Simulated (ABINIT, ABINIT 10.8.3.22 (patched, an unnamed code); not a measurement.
## Quasiparticle gap of MgS (Niningerite) in ABINIT

How does a plane-wave GW calculation on MgS (Niningerite) run from the first input to the gap?

Program: ABINIT 10.8.3.22 (patched build). Level of theory: LDA and many-body steps on it, plane waves. Results are calculated unless marked as measured.

**1. The structure**

It takes space group Fm-3m (No. 225, cubic). Conventional cell: a = 5.203 Å, b = 5.203 Å, c = 5.203 Å, α = 90.00°, β = 90.00°, γ = 90.00°. Nearest to Mg lie 6 S at 2.60 Å. Nearest to S lie 6 Mg at 2.60 Å. Farther neighbours and most contacts between anions are not listed.

The cell and positions come from the Crystallography Open Database and are kept as given unless a step says otherwise.

**2. Ground state**

This step: ABINIT 10.8.3.22 (patched build); DFT, LDA, plane waves, norm-conserving pseudopotentials.

The ground-state density comes first.

run.abi

```
acell 3*1.0 Angstrom
rprim 
  0.000000000000 2.601650000000 2.601650000000
  2.601650000000 0.000000000000 2.601650000000
  2.601650000000 2.601650000000 0.000000000000
ntypat 2
znucl 12 16
natom 2
typat 1 2
xred 
  0.000000000000 0.000000000000 0.000000000000
  0.500000000000 0.500000000000 0.500000000000
pp_dirpath "pseudos"
pseudos "Mg.upf, S.upf"
ecut 38
ngkpt 6 6 6
nshiftk 1
shiftk 0 0 0
kptopt 1
chksymbreak 0
nband 13
occopt 1
tolvrs 1e-10
nstep 60
prtwf 0
optforces 0
optstress 0
indata_prefix "in"
outdata_prefix "out"
tmpdata_prefix "tmp"
```

On the command line:

```
abinit run.abi > log
```

Numbers of over 12 decimals in the logs are rounded to 6 here.

The program printed:

```text
.Version 10.8.3.22 of ABINIT. v10.8.2 released Aug 2026.

 Symmetries : space group Fm -3 m (#225); Bravais cF (face-center cubic)
================================================================================
 Values of the parameters that define the memory need of the present run
     intxc =       0    ionmov =       0      iscf =       7    lmnmax =       6
     lnmax =       6     mgfft =      40  mpssoang =       3    mqgrid =    3001
     natom =       2  nloc_mem =       1    nspden =       1   nspinor =       1
    nsppol =       1      nsym =      48    n1xccc =    2501    ntypat =       2
    occopt =       1   xclevel =       1
-    mband =          13        mffmem =           1         mkmem =          16
       mpw =        2683          nfft =       64000          nkpt =          16
================================================================================
  Rough estimation (10% accuracy) of disk space for files :
================================================================================

--------------------------------------------------------------------------------
------------- Echo of variables that govern the present computation ------------
--------------------------------------------------------------------------------
 -outvars: echo values of preprocessed input variables --------
            acell      1.8897261259E+00  1.8897261259E+00  1.8897261259E+00 Bohr

      chksymbreak           0
             ecut      3.80000000E+01 Hartree
-          fftalg         112

              ixc       -1012
              kpt      0.00000000E+00  0.00000000E+00  0.00000000E+00
                       1.66666667E-01  0.00000000E+00  0.00000000E+00
                       3.33333333E-01  0.00000000E+00  0.00000000E+00
                       5.00000000E-01  0.00000000E+00  0.00000000E+00
                       1.66666667E-01  1.66666667E-01  0.00000000E+00
                       3.33333333E-01  1.66666667E-01  0.00000000E+00
                       5.00000000E-01  1.66666667E-01  0.00000000E+00
                      -3.33333333E-01  1.66666667E-01  0.00000000E+00
                      -1.66666667E-01  1.66666667E-01  0.00000000E+00
   [... 5 further rows ...]
                      -3.33333333E-01  3.33333333E-01  1.66666667E-01
                      -3.33333333E-01  5.00000000E-01  1.66666667E-01
         kptrlatt        6    0    0      0    6    0      0    0    6
          kptrlen      4.17170881E+01
P           mkmem          16
            natom           2
            nband          13
            ngfft          40      40      40
             nkpt          16
            nstep          60
             nsym          48
           ntypat           2
              occ      2.000000  2.000000  2.000000  2.000000  2.000000  2.000000
                       2.000000  2.000000  0.000000  0.000000  0.000000  0.000000
                       0.000000
        optforces           0
        optstress           0
            prtwf           0
            rprim      0.0000000000E+00  2.6016500000E+00  2.6016500000E+00
[...]
spgroup         225

           tolvrs      1.00000000E-10

             xred      0.0000000000E+00  0.0000000000E+00  0.0000000000E+00
[...]
znucl       12.00000   16.00000

================================================================================

 chkinp: Checking input parameters for consistency.

================================================================================
== DATASET  1 ==================================================================
-   mpi_nproc: 1, omp_nthreads: -1 (-1 if OMP is not activated)

--- !DatasetInfo
iteration_state: {dtset: 1, }
dimensions: {natom: 2, nkpt: 16, mband: 13, nsppol: 1, nspinor: 1, nspden: 1, mpw: 2683, }
cutoff_energies: {ecut:  38.0, pawecutdg:  -1.0, }
electrons: {nelect:   1.60000000E+01, charge:   0.00000000E+00, occopt:   1.00000000E+00, tsmear:   1.00000000E-02, }

 Real(R)+Recip(G) space primitive vectors, cartesian coordinates (Bohr,Bohr^-1):
 R(1)=  0.0000000  4.9164060  4.9164060  G(1)= -0.1017003  0.1017003  0.1017003
 R(2)=  4.9164060  0.0000000  4.9164060  G(2)=  0.1017003 -0.1017003  0.1017003
 R(3)=  4.9164060  4.9164060  0.0000000  G(3)=  0.1017003  0.1017003 -0.1017003
 Unit cell volume ucvol=  2.3766937E+02 bohr^3
 Angles (23,13,12)=  6.00000000E+01  6.00000000E+01  6.00000000E+01 degrees

 getcut: wavevector=  0.0000  0.0000  0.0000  ngfft=  40  40  40
         ecut(hartree)=     38.000   => boxcut(ratio)=   2.07320

--- Pseudopotential description ------------------------------------------------
- Mg Generated using ONCVPSP code by D. R. Hamann
- 12.00000  10.00000  180309                  znucl, zion, pspdat
12 -1012 1 -1 1510                            pspcod,pspxc,lmax,lloc,mmax
     nproj     2     2     0
  pspatm : epsatm=    9.23542517
         --- l  ekb(1:nproj) -->
[...]
pspatm: atomic psp has been read  and splines computed

- S Generated using ONCVPSP code by D. R. Hamann
- 16.00000   6.00000  180309                  znucl, zion, pspdat
12 -1012 2 -1 1132                            pspcod,pspxc,lmax,lloc,mmax
     nproj     2     2     2
  pspatm : epsatm=    8.64647033
         --- l  ekb(1:nproj) -->
[...]
2   -2.858321   -0.603195
 pspatm: atomic psp has been read  and splines computed

   2.86110328E+02                                ecore*ucvol(ha*bohr**3)
--------------------------------------------------------------------------------

_setup2: Arith. and geom. avg. npw (full set) are    2660.634    2660.619

================================================================================

--- !BeginCycle
iteration_state: {dtset: 1, }
solver: {iscf: 7, nstep: 60, nline: 4, wfoptalg: 0, }
tolerances: {tolvrs: 1.00E-10, }

     iter   Etot(hartree)      deltaE(h)  residm     vres2
 ETOT  1  -70.407877803226    -7.041E+01 6.091E-02 1.399E+02
 ETOT  2  -70.447058897312    -3.918E-02 2.280E-03 1.082E+01
 ETOT  3  -70.448624993451    -1.566E-03 8.363E-04 2.021E-01
 ETOT  4  -70.448637506290    -1.251E-05 3.323E-04 1.583E-03
 ETOT  5  -70.448637635684    -1.294E-07 5.913E-05 2.239E-04
 ETOT  6  -70.448637692170    -5.649E-08 2.699E-05 3.456E-06
 ETOT  7  -70.448637692528    -3.584E-10 9.982E-06 4.680E-08
 ETOT  8  -70.448637692542    -1.423E-11 3.440E-06 1.342E-10
 ETOT  9  -70.448637692539     3.084E-12 1.729E-06 2.812E-14

 At SCF step    9       vres2   =  2.81E-14 < tolvrs=  1.00E-10 =>converged.

--- !ResultsGS
iteration_state: {dtset: 1, }
comment   : Summary of ground state results
lattice_vectors:
- [  0.0000000,   4.9164060,   4.9164060, ]
- [  4.9164060,   0.0000000,   4.9164060, ]
- [  4.9164060,   4.9164060,   0.0000000, ]
lattice_lengths: [   6.95285,    6.95285,    6.95285, ]
lattice_angles: [ 60.000,  60.000,  60.000, ] # degrees, (23, 13, 12)
lattice_volume:   2.3766937E+02
convergence: {deltae:  3.084E-12, res2:  2.812E-14, residm:  1.729E-06, diffor:  0.000E+00, }
etotal    :  -7.04486377E+01
entropy   :   0.00000000E+00
fermie    :   1.51554438E-01
cartesian_stress_tensor: null
pressure_GPa: null
xred      :
- [  0.0000E+00,   0.0000E+00,   0.0000E+00, Mg]
- [  5.0000E-01,   5.0000E-01,   5.0000E-01,  S]
cartesian_forces: null
force_length_stats: {min: null, max: null, mean: null, }

 Integrated electronic density in atomic spheres:
 ------------------------------------------------
 Atom  Sphere_radius  Integrated_density
    1        2.00000          8.27459750
    2        2.00000          3.94798772
================================================================================

 ----iterations are completed or convergence reached----

 Mean square residual over all n,k,spin=   12.601E-09; max=  17.291E-07
 reduced coordinates (array xred) for    2 atoms
       0.000000000000      0.000000000000      0.000000000000
       0.500000000000      0.500000000000      0.500000000000
 rms dE/dt=  0.0000E+00; max dE/dt=  0.0000E+00; dE/dt below (all hartree)
    1       0.000000000000      0.000000000000      0.000000000000
    2       0.000000000000      0.000000000000      0.000000000000

 cartesian coordinates (angstrom) at end:
    1      0.000000     0.000000     0.000000
    2      2.601650     2.601650     2.601650
 length scales=  1.889726125908  1.889726125908  1.889726125908 bohr
              =  1.000000000000  1.000000000000  1.000000000000 angstroms
 prteigrs : about to open file out_EIG
 Fermi (or HOMO) energy (hartree) =   0.15155   Average Vxc (hartree)=  -0.37593
 Eigenvalues (hartree) for nkpt=  16  k points:
 kpt#   1, nband= 13, wtk=  0.00463, kpt=  0.0000  0.0000  0.0000 (reduced coord)
  -2.57042   -1.37271   -1.37271   -1.37271   -0.31333    0.15155    0.15155    0.15155
   0.27930    0.43940    0.43940    0.43940    0.52736
 prteigrs : prtvol=0 or 1, do not print more k-points.

--- !EnergyTerms
iteration_state     : {dtset: 1, }
comment             : Components of total free energy in Hartree
kinetic             :  3.77241685450106E+01
hartree             :  2.21226616567495E+01
xc                  : -1.09194401206114E+01
Ewald energy        : -3.83567382364803E+01
psp_core            :  1.20381659547425E+00
local_psp           : -6.55916085367051E+01
non_local_psp       : -1.66314975959769E+01
total_energy        : -7.04486376925393E+01
total_energy_eV     : -1.91700509075486E+03
band_energy         : -1.34841735437844E+01

== END DATASET(S) ==============================================================
================================================================================

 -outvars: echo values of variables after computation  --------
           etotal     -7.0448637693E+01
            nband          13
             nkpt          16
          spgroup         225
 [... the other variables as echoed above ...]

 Calculation completed.
```

It took 15 s on 1 MPI rank of Arm Neoverse V1, shared host; peak memory 0.07 GiB.

This step gave:

- total energy: -1917.0051 eV
- gap: 2.559 eV
- k of the valence top: 0, 0, 0
- k of the conduction bottom: 0.5, 0.5, 0
- least direct gap: 3.476 eV

The gap is indirect, with the least direct gap 0.92 eV higher.

(Continued in part 2 of 3.)

[Paths, hosts, dates, memory and timing lines, banners, echoed tables and standing remarks are left out of the program output.]

[Logs are printed without paths, hosts, clocks, repeated set-up lines and the standing remarks that a program may print on its own settings, such as how far it seeks lower states.]

[Runs of the session that timed out or met a known fault of the program may be left out.]

[Hosts, paths, dates, database ids (printed as entryN), source tags and the programs' standing remarks are cut or masked in the printed files.]

[G0W0 gaps are taken among the corrected bands and points alone; a level outside them can change the order at an edge.]

[Where the unnamed code stands beside ABINIT at settings called matched, ABINIT's density can come from a denser mesh and the files from another edition; pairs whose starting gaps differed by over 0.03 eV were left out, so agreement reads better than it is.]
